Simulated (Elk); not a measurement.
# CsCaH3 (Pm-3m): optical spectra by all-electron TDDFT kernels and BSE

Wanted: ε₂ and ε(0) of CsCaH3 (Pm-3m) at five levels, with cost.

Program: Elk 11.2.3 (patched build). Level of theory: LDA with a scissors shift, linear response and BSE, all-electron APW+lo. Results are calculated unless marked as measured.

## Step 1: The structure

The structure is cubic, space group Pm-3m (No. 221). Conventional cell: a = 4.621 Å, b = 4.621 Å, c = 4.621 Å, α = 90.00°, β = 90.00°, γ = 90.00°. Nearest to Cs lie 12 H at 3.27 Å. Nearest to Ca lie 6 H at 2.31 Å. Nearest to H lie 2 Ca at 2.31 Å and 8 H at 3.27 Å and 4 Cs at 3.27 Å. Farther neighbours are not listed.

The cell and positions are those that the Materials Project relaxed with its own functionals (PBE, PBE+U or r2SCAN), kept fixed. Spin-orbit coupling is left out unless a step names it.

## Step 2: Ground state

elk.in

```
tasks
  0

xctype
  3

rgkmax
  8.5

gmaxvr
  18.0

lmaxapw
  10

lmaxo
  8

nxlo
  2

lorbcnd
  .true.

autolinengy
  .true.

tshift
  .false.

ngridk
  4 4 4

swidth
  0.0005

maxscl
  80

sppath
  './'

avec
  8.7327759110 0.0000000000 0.0000000000
  0.0000000000 8.7327759110 0.0000000000
  0.0000000000 0.0000000000 8.7327759110

atoms
  3
  'Cs.in'
  1
  0.0000000000 0.0000000000 0.0000000000
  'Ca.in'
  1
  0.5000000000 0.5000000000 0.5000000000
  'H.in'
  3
  0.5000000000 0.0000000000 0.5000000000
  0.0000000000 0.5000000000 0.5000000000
  0.5000000000 0.5000000000 0.0000000000
```

Run with:

```
> OMP_NUM_THREADS=4 elk > log
```

Numbers of over 12 decimals in the logs are rounded to 6 here.

What it wrote:

```text
┌─────────────────────────┐
│ Elk code version 11.2.3 │
└─────────────────────────┘

All units are atomic (Hartree, Bohr, etc.)

┌─────────────────────────────────────────────────┐
│ Ground-state run starting from atomic densities │
└─────────────────────────────────────────────────┘

Lattice vectors :
   8.732775911       0.000000000       0.000000000
   0.000000000       8.732775911       0.000000000
   0.000000000       0.000000000       8.732775911

Reciprocal lattice vectors :
  0.7194946225       0.000000000       0.000000000
   0.000000000      0.7194946225       0.000000000
   0.000000000       0.000000000      0.7194946225

Unit cell volume      :    665.9734995
Brillouin zone volume :   0.3724625884

Muffin-tin inner radius fraction :   0.1000000000E-01

Nuclei treated as point charges

Species : 1 (Cs)
 parameters loaded from : Cs.in
 name : caesium
 nuclear charge    :   -55.00000000
 electronic charge :    55.00000000
 atomic mass :    242271.8146
 muffin-tin radius :    2.800000000
 number of radial points in muffin-tin :    697
 inner part over the whole radius :   0.9860525787E-02
 number on inner part of muffin-tin    :    498
 approximate nuclear radius :   0.9115647269E-04
 number of mesh points to nuclear radius :    252
 atomic positions (lattice), magnetic fields (Cartesian) :
  1 :   0.00000000  0.00000000  0.00000000    0.00000000  0.00000000  0.00000000

Species : 2 (Ca)
 parameters loaded from : Ca.in
 name : calcium
 nuclear charge    :   -20.00000000
 electronic charge :    20.00000000
 atomic mass :    73057.72475
 muffin-tin radius :    2.400000000
 number of radial points in muffin-tin :    497
 inner part over the whole radius :   0.9816249601E-02
 number on inner part of muffin-tin    :    349
 approximate nuclear radius :   0.6614485811E-04
 number of mesh points to nuclear radius :    161
 atomic positions (lattice), magnetic fields (Cartesian) :
  1 :   0.50000000  0.50000000  0.50000000    0.00000000  0.00000000  0.00000000

Species : 3 (H)
 parameters loaded from : H.in
 name : hydrogen
 nuclear charge    :   -1.000000000
 electronic charge :    1.000000000
 atomic mass :    1837.362221
 muffin-tin radius :    1.400000000
 number of radial points in muffin-tin :    197
 inner part over the whole radius :   0.9377970090E-02
 number on inner part of muffin-tin    :    129
 approximate nuclear radius :   0.2766748019E-04
 number of mesh points to nuclear radius :     39
 atomic positions (lattice), magnetic fields (Cartesian) :
  1 :   0.50000000  0.00000000  0.50000000    0.00000000  0.00000000  0.00000000
  2 :   0.00000000  0.50000000  0.50000000    0.00000000  0.00000000  0.00000000
  3 :   0.50000000  0.50000000  0.00000000    0.00000000  0.00000000  0.00000000

Total number of atoms per unit cell :    5
Total muffin-tin volume :    184.3402793
[...]
Hartree                     :      2694.6893549626
 Madelung                    :     -10285.352916657
 xc potential                :     -294.33896179749
 exchange                    :     -215.02117065203
 correlation                 :     -7.051946
 electron entropic           :    -0.11175751451733E-11
 total energy                :     -8465.2512384137

Difference between fixed linearisation and Fermi energies (dlefe) :  -0.1078989245

Density of states at Fermi energy :   0.1999964776E-06
 (states/Hartree/unit cell)

Estimated indirect band gap :   0.1465755866
 from k-point 6 to k-point 6
Estimated direct band gap   :   0.1465755866
 at k-point 6

Charges :
 core                        :    46.00000000
 valence                     :    32.00000000
 interstitial                :    4.485012330
 muffin-tins (core leakage)
  species : 1 (Cs)
   atom 1                    :    52.86504276     (  0.9099692257E-05)
  species : 2 (Ca)
   atom 1                    :    18.09421807     ( -0.3473883421E-05)
  species : 3 (H)
   atom 1                    :   0.8519089454     (   0.000000000    )
   atom 2                    :   0.8519089454     (   0.000000000    )
   atom 3                    :   0.8519089454     (   0.000000000    )
 total in muffin-tins        :    73.51498767
 total calculated charge     :    77.99995340
 total charge                :    78.00000000
 error                       :   0.4660140901E-04

[... loops left out ...]

┌──────────────────┐
│ Loop number : 14 │
└──────────────────┘

Energies :
 Fermi                       :     0.72964653391182E-01
 sum of occupied eigenvalues :     -5175.4113429717
 electron kinetic            :      8971.9473196556
 core electron kinetic       :      8685.6713073481
 Coulomb                     :     -17214.616032423
 Coulomb potential           :     -13852.897319460
 nuclear-nuclear             :     -669.76148965689
 electron-nuclear            :     -19243.933936132
 Hartree                     :      2699.0793933660
 Madelung                    :     -10288.167372693
 xc potential                :     -294.46134316691
 exchange                    :     -215.05011303763
 correlation                 :     -7.050225
 electron entropic           :    -0.11175751451733E-11
 total energy                :     -8464.7690503584

Difference between fixed linearisation and Fermi energies (dlefe) :  -0.1541807332

Density of states at Fermi energy :   0.1999964776E-06
 (states/Hartree/unit cell)

Estimated indirect band gap :   0.1031947682
 from k-point 6 to k-point 6
Estimated direct band gap   :   0.1031947682
 at k-point 6

Charges :
 core                        :    46.00000000
 valence                     :    32.00000000
 interstitial                :    4.653865236
 muffin-tins (core leakage)
  species : 1 (Cs)
   atom 1                    :    53.01835061     (  0.8749061671E-05)
  species : 2 (Ca)
   atom 1                    :    18.14278959     ( -0.3474014470E-05)
  species : 3 (H)
   atom 1                    :   0.7283315211     (   0.000000000    )
   atom 2                    :   0.7283315211     (   0.000000000    )
   atom 3                    :   0.7283315211     (   0.000000000    )
 total in muffin-tins        :    73.34613476
 total calculated charge     :    77.99996224
 total charge                :    78.00000000
 error                       :   0.3775963114E-04

┌──────────────────────────────┐
│ Self-consistent loop stopped │
└──────────────────────────────┘

Wrote STATE.OUT
```

Wall time 66 s (4 threads of Arm Neoverse V2, shared host); peak memory 0.58 GiB; 3.6 min of CPU time.

Gap 2.81 eV, least direct gap 2.81 eV on this mesh.

## Step 3: TB09 potential

The TB09 potential is fitted to give wider gaps than a GGA at the cost of a density functional; the difference of the two least direct gaps sets the scissors shift.

elk.in: that of step 2 with these lines changed.

```diff
@@ -4,3 +4,3 @@
 xctype
-  3
+  100 208 12
 
@@ -18,9 +18,3 @@
 
-nxlo
-  2
-
 lorbcnd
-  .true.
-
-autolinengy
   .true.
@@ -37,3 +31,12 @@
 maxscl
-  80
+  35
+
+mixtype
+  3
+
+epspot
+  1.e-5
+
+epsengy
+  1.0
```

Run with:

```
> OMP_NUM_THREADS=4 elk > log
```

What it wrote:

```text
┌─────────────────────────┐
│ Elk code version 11.2.3 │
└─────────────────────────┘

All units are atomic (Hartree, Bohr, etc.)

┌─────────────────────────────────────────────────┐
│ Ground-state run starting from atomic densities │
└─────────────────────────────────────────────────┘

Lattice vectors :
   8.732775911       0.000000000       0.000000000
   0.000000000       8.732775911       0.000000000
   0.000000000       0.000000000       8.732775911

Reciprocal lattice vectors :
  0.7194946225       0.000000000       0.000000000
[...]
atom 1                    :    18.11453074     ( -0.2008514155E-06)
  species : 3 (H)
   atom 1                    :   0.8816233971     (   0.000000000    )
   atom 2                    :   0.8816233971     (   0.000000000    )
   atom 3                    :   0.8816233971     (   0.000000000    )
 total in muffin-tins        :    73.85924206
 total calculated charge     :    77.99994290
 total charge                :    78.00000000
 error                       :   0.5709806240E-04

Tran-Blaha '09 constant c :    1.280346511

┌──────────────────────────────┐
│ Self-consistent loop stopped │
└──────────────────────────────┘

Wrote STATE.OUT
[key lines of the parts left out:]
total energy                :     -8242.1116235912
```

Wall time 3.2 min (4 threads); peak memory 0.57 GiB.

Gap 4.78 eV, least direct gap 4.78 eV on this mesh. The potential's own target was not met, but the gap had settled. The shift taken is 1.970 eV.

## Step 4: Shifted mesh for spectra

Spectra converge faster on a mesh shifted off the symmetry points, so the states are solved again there.

elk.in: that of step 3 with these lines changed.

```diff
@@ -4,3 +4,3 @@
 xctype
-  100 208 12
+  3
 
@@ -18,3 +18,9 @@
 
+nxlo
+  2
+
 lorbcnd
+  .true.
+
+autolinengy
   .true.
@@ -31,12 +37,9 @@
 maxscl
-  35
+  80
 
-mixtype
-  3
+vkloff
+  0.05 0.15 0.25
 
-epspot
-  1.e-5
-
-epsengy
-  1.0
+nempty
+  10
```

Run with:

```
> OMP_NUM_THREADS=4 elk > log
```

What it wrote:

```text
┌─────────────────────────┐
│ Elk code version 11.2.3 │
└─────────────────────────┘

All units are atomic (Hartree, Bohr, etc.)

┌─────────────────────────────────────────────────┐
│ Ground-state run starting from atomic densities │
└─────────────────────────────────────────────────┘

Lattice vectors :
   8.732775911       0.000000000       0.000000000
   0.000000000       8.732775911       0.000000000
   0.000000000       0.000000000       8.732775911

Reciprocal lattice vectors :
  0.7194946225       0.000000000       0.000000000
[...]
species : 2 (Ca)
   atom 1                    :    18.14283272     ( -0.3474013130E-05)
  species : 3 (H)
   atom 1                    :   0.7283035732     (   0.000000000    )
   atom 2                    :   0.7283035732     (   0.000000000    )
   atom 3                    :   0.7283035732     (   0.000000000    )
 total in muffin-tins        :    73.34608246
 total calculated charge     :    77.99995960
 total charge                :    78.00000000
 error                       :   0.4040390523E-04

┌──────────────────────────────┐
│ Self-consistent loop stopped │
└──────────────────────────────┘

Wrote STATE.OUT
[key lines of the parts left out:]
total energy                :     -8464.7690625056
```

Elapsed: 5.4 min, on 4 threads; peak memory 0.7 GiB.

Gap 2.91 eV, least direct gap 2.92 eV on this mesh.

## Step 5: Independent particles

The simplest spectrum: a sum over transitions, no local fields.

elk.in: that of step 4 with these lines changed.

```diff
@@ -1,3 +1,4 @@
 tasks
-  0
+  120
+  121
 
@@ -33,8 +34,2 @@
 
-swidth
-  0.0005
-
-maxscl
-  80
-
 vkloff
@@ -44,2 +39,20 @@
   10
+
+swidth
+  0.00551
+
+scissor
+  0.07241
+
+gmaxrf
+  2.5
+
+wplot
+  275 100 0
+  0.0 0.5063
+
+optcomp
+  1 1
+  2 2
+  3 3
```

Run with:

```
> OMP_NUM_THREADS=4 elk > log
```

What it wrote:

```text
┌─────────────────────────────────┐
│ Elk code version 11.2.3 started │
└─────────────────────────────────┘

┌────────────────────┐
│ Current task : 120 │
└────────────────────┘

Info(genpmat): 1 of 64 k-points
Info(genpmat): 2 of 64 k-points
[... further progress lines ...]

Info(writepmat):
 momentum matrix elements written to file PMAT.OUT

┌────────────────────┐
│ Current task : 121 │
└────────────────────┘
Info(dielectric): 1 of 64 k-points
Info(dielectric): 2 of 64 k-points
[... further progress lines ...]

Info(dielectric):
 dielectric tensor written to EPSILON_ij.OUT
 optical conductivity written to SIGMA_ij.OUT
 for components
  i = 1, j = 1
  i = 2, j = 2
  i = 3, j = 3

┌──────────────────┐
│ Elk code stopped │
└──────────────────┘
```

It took 5.9 s on 4 threads; peak memory 0.35 GiB; 22 s of CPU time.

ε(0) = 3.19, tallest peak 5.05 at 8.37 eV.

## Step 6: RPA with local fields

Local fields come in through the Hartree kernel.

elk.in: that of step 5 with these lines changed.

```diff
@@ -1,4 +1,3 @@
 tasks
-  120
-  121
+  320
 
@@ -47,3 +46,3 @@
 gmaxrf
-  2.5
+  1.5
 
@@ -57,2 +56,5 @@
   3 3
+
+fxctype
+  1
```

Run with:

```
> OMP_NUM_THREADS=4 elk > log
```

What it wrote:

```text
┌─────────────────────────────────┐
│ Elk code version 11.2.3 started │
└─────────────────────────────────┘

┌────────────────────┐
│ Current task : 320 │
└────────────────────┘
Info(tddftlr): 1 of 64 k-points
Info(tddftlr): 2 of 64 k-points
[... further progress lines ...]

Info(tddftlr):
 Dielectric tensor written to EPSILON_TDDFT_ij.OUT
 Inverse written to EPSINV_TDDFT_ij.OUT
 Macroscopic part written to EPSM_TDDFT_ij.OUT
 for components
  i = 1, j = 1
  i = 2, j = 2
  i = 3, j = 3

 Faraday angle parameters Δδ and Δβ written to FARADAY.OUT
 MOKE Kerr angle written to KERR_TDDFT.OUT
 Magnetic linear dichroism (MLD) spectrum written to MLD.OUT

 Note that the q-vector is zero and therefore the head of the
 tensor is a 3 × 3 matrix and the wings are 3 × ngrf matrices

┌──────────────────┐
│ Elk code stopped │
└──────────────────┘
```

Wall time 37 s (4 threads); peak memory 0.42 GiB; 2.3 min of CPU time.

ε(0) = 2.90, tallest peak 5.13 at 8.47 eV.

## Step 7: Bootstrap kernel

The bootstrap kernel is long-ranged and tied to the screening, and can bind an exciton.

elk.in: that of step 6 with these lines changed.

```diff
@@ -58,3 +58,3 @@
 fxctype
-  1
+  210
```

Run with:

```
> OMP_NUM_THREADS=4 elk > log
```

What it wrote:

```text
┌─────────────────────────────────┐
│ Elk code version 11.2.3 started │
└─────────────────────────────────┘

┌────────────────────┐
│ Current task : 320 │
└────────────────────┘
Info(tddftlr): 1 of 64 k-points
Info(tddftlr): 2 of 64 k-points
[... further progress lines ...]
Info(tddftlr): done 10 bootstrap iterations
 head of matrix v⁻¹⸍² f_xc v⁻¹⸍² :   0.2415015579
  multiplied by -4π gives α :   -3.034798081

Info(tddftlr):
 Dielectric tensor written to EPSILON_TDDFT_ij.OUT
 Inverse written to EPSINV_TDDFT_ij.OUT
 Macroscopic part written to EPSM_TDDFT_ij.OUT
 for components
  i = 1, j = 1
  i = 2, j = 2
  i = 3, j = 3

 Faraday angle parameters Δδ and Δβ written to FARADAY.OUT
 MOKE Kerr angle written to KERR_TDDFT.OUT
 Magnetic linear dichroism (MLD) spectrum written to MLD.OUT

 Note that the q-vector is zero and therefore the head of the
 tensor is a 3 × 3 matrix and the wings are 3 × ngrf matrices

┌──────────────────┐
│ Elk code stopped │
└──────────────────┘
```

Wall time 37 s (4 threads); peak memory 0.42 GiB.

ε(0) = 3.44, tallest peak 6.84 at 6.86 eV.

## Step 8: Adiabatic LDA kernel

A local kernel lacks the 1/q² term that binds excitons in a solid.

elk.in: that of step 7 with these lines changed.

```diff
@@ -58,3 +58,3 @@
 fxctype
-  210
+  3
```

Run with:

```
> OMP_NUM_THREADS=4 elk > log
```

What it wrote:

```text
┌─────────────────────────────────┐
│ Elk code version 11.2.3 started │
└─────────────────────────────────┘

┌────────────────────┐
│ Current task : 320 │
└────────────────────┘
Info(tddftlr): 1 of 64 k-points
Info(tddftlr): 2 of 64 k-points
[... further progress lines ...]

Info(tddftlr):
 Dielectric tensor written to EPSILON_TDDFT_ij.OUT
 Inverse written to EPSINV_TDDFT_ij.OUT
 Macroscopic part written to EPSM_TDDFT_ij.OUT
 for components
  i = 1, j = 1
  i = 2, j = 2
  i = 3, j = 3

 Faraday angle parameters Δδ and Δβ written to FARADAY.OUT
 MOKE Kerr angle written to KERR_TDDFT.OUT
 Magnetic linear dichroism (MLD) spectrum written to MLD.OUT

 Note that the q-vector is zero and therefore the head of the
 tensor is a 3 × 3 matrix and the wings are 3 × ngrf matrices

┌──────────────────┐
│ Elk code stopped │
└──────────────────┘
```

Wall time 42 s (4 threads); peak memory 0.42 GiB; 2.4 min of CPU time.

ε(0) = 3.07, tallest peak 5.28 at 8.42 eV.

## Step 9: Inverse dielectric matrix

The static inverse dielectric matrix screens the electron-hole attraction in the next steps.

elk.in: that of step 8 with these lines changed.

```diff
@@ -1,3 +1,3 @@
 tasks
-  320
+  180
 
@@ -46,3 +46,3 @@
 gmaxrf
-  1.5
+  2.5
 
@@ -56,5 +56,2 @@
   3 3
-
-fxctype
-  3
```

Run with:

```
> OMP_NUM_THREADS=4 elk > log
```

What it wrote:

```text
┌─────────────────────────────────┐
│ Elk code version 11.2.3 started │
└─────────────────────────────────┘

┌────────────────────┐
│ Current task : 180 │
└────────────────────┘

Info(epsinv): 1 of 10 q-points
Info(epsinv): 2 of 10 q-points
[... further progress lines ...]

Info(writeepsinv):
 inverse RPA dielectric function, ϵ⁻¹(G,G',q,w), written to EPSINV.OUT

┌──────────────────┐
│ Elk code stopped │
└──────────────────┘
```

Elapsed: 14 min, on 4 threads; peak memory 0.42 GiB.

## Step 10: BSE

Light makes an electron and a hole together. The Bethe-Salpeter equation adds their screened attraction and their exchange, in a window of bands around the gap.

elk.in: that of step 9 with these lines changed.

```diff
@@ -1,3 +1,5 @@
 tasks
-  180
+  185
+  186
+  187
 
@@ -57,2 +59,8 @@
 
+nvbse
+  4
+
+ncbse
+  4
+
 sppath
```

Run with:

```
> OMP_NUM_THREADS=4 elk > log
```

What it wrote:

```text
┌─────────────────────────────────┐
│ Elk code version 11.2.3 started │
└─────────────────────────────────┘

┌────────────────────┐
│ Current task : 185 │
└────────────────────┘

Info(writehmlbse): setting up BSE Hamiltonian matrix
Info(hmlxbse): 1 of 64 k-points
Info(hmlxbse): 2 of 64 k-points
[... further progress lines ...]

Info(writehmlbse): BSE Hamiltonian matrix written to HMLBSE.OUT

┌────────────────────┐
│ Current task : 186 │
└────────────────────┘
Info(writeevbse): diagonalising the BSE Hamiltonian matrix

Info(writeevbse):
 BSE eigenvectors and eigenvalues written to EVBSE.OUT
 BSE eigenvalues written to EIGVAL_BSE.OUT

┌────────────────────┐
│ Current task : 187 │
└────────────────────┘

Info(dielectric_bse):
 dielectric tensor written to EPSILON_BSE_ij.OUT
 for components
  i = 1, j = 1
  i = 2, j = 2
  i = 3, j = 3

┌──────────────────┐
│ Elk code stopped │
└──────────────────┘
```

It took 3.8 min on 4 threads; peak memory 0.47 GiB; 18 min of CPU time.

ε(0) = 2.39, tallest peak 5.85 at 4.76 eV; lowest state 4.119 eV.

The ε₂, BSE has structure finer than the step of the table below, so its rows give means over 0.25 eV, whole bins alone (the curve runs from 0 to 13.7 eV). Peaks (eV: height): 4.158: 4.91, 4.759: 5.85, 6.262: 2.86.

Broadening 0.15 eV; scissors 1.97 eV from TB09; shifted mesh; transition window only; mean of xx, yy and zz. Limits: finite bands, cutoff and mesh; exciton not shown settled in the k mesh. The ε₂, BSE by photon energy; means over each step:

photon energy (eV), ε₂, BSE and a bar:
```
     0.25       0.00 
     0.50       0.01 
     0.75       0.01 
     1.00       0.02 
     1.25       0.02 
     1.50       0.03 
     1.75       0.04 
     2.00       0.05 
     2.25       0.06 
     2.50       0.08 
     2.75       0.10 #
     3.00       0.14 #
     3.25       0.21 #
     3.50       0.35 ##
     3.75       0.75 ####
     4.00       2.53 ###############
     4.25       3.90 #######################
     4.50       2.70 ################
     4.75       5.19 ##############################
     5.00       4.37 #########################
     5.25       3.18 ##################
     5.50       2.16 ############
     5.75       1.80 ##########
     6.00       2.45 ##############
     6.25       2.77 ################
     6.50       2.06 ############
     6.75       1.76 ##########
     7.00       1.43 ########
     7.25       1.16 #######
     7.50       0.77 ####
     7.75       0.68 ####
     8.00       0.41 ##
     8.25       0.27 ##
     8.50       0.18 #
     8.75       0.14 #
     9.00       0.09 #
     9.25       0.07 
     9.50       0.06 
     9.75       0.06 
    10.00       0.06 
    10.25       0.08 
    10.50       0.13 #
    10.75       0.42 ##
    11.00       0.52 ###
    11.25       0.37 ##
    11.50       0.42 ##
    11.75       0.40 ##
    12.00       0.58 ###
    12.25       0.64 ####
    12.50       0.48 ###
    12.75       0.54 ###
    13.00       0.31 ##
    13.25       0.24 #
    13.50       0.17 #
```

(Part 1 of 2 ends here.)

[Paths, hosts, dates, memory and timing lines, banners, echoed tables and standing remarks are left out of the program output.]

[Logs are printed without paths, hosts, clocks, repeated set-up lines and the standing remarks that a program may print on its own settings, such as how far it seeks lower states.]

[Runs of the session that timed out or met a known fault of the program may be left out.]

[Hosts, paths, dates, database ids (printed as entryN), source tags and the programs' standing remarks are cut or masked in the printed files.]
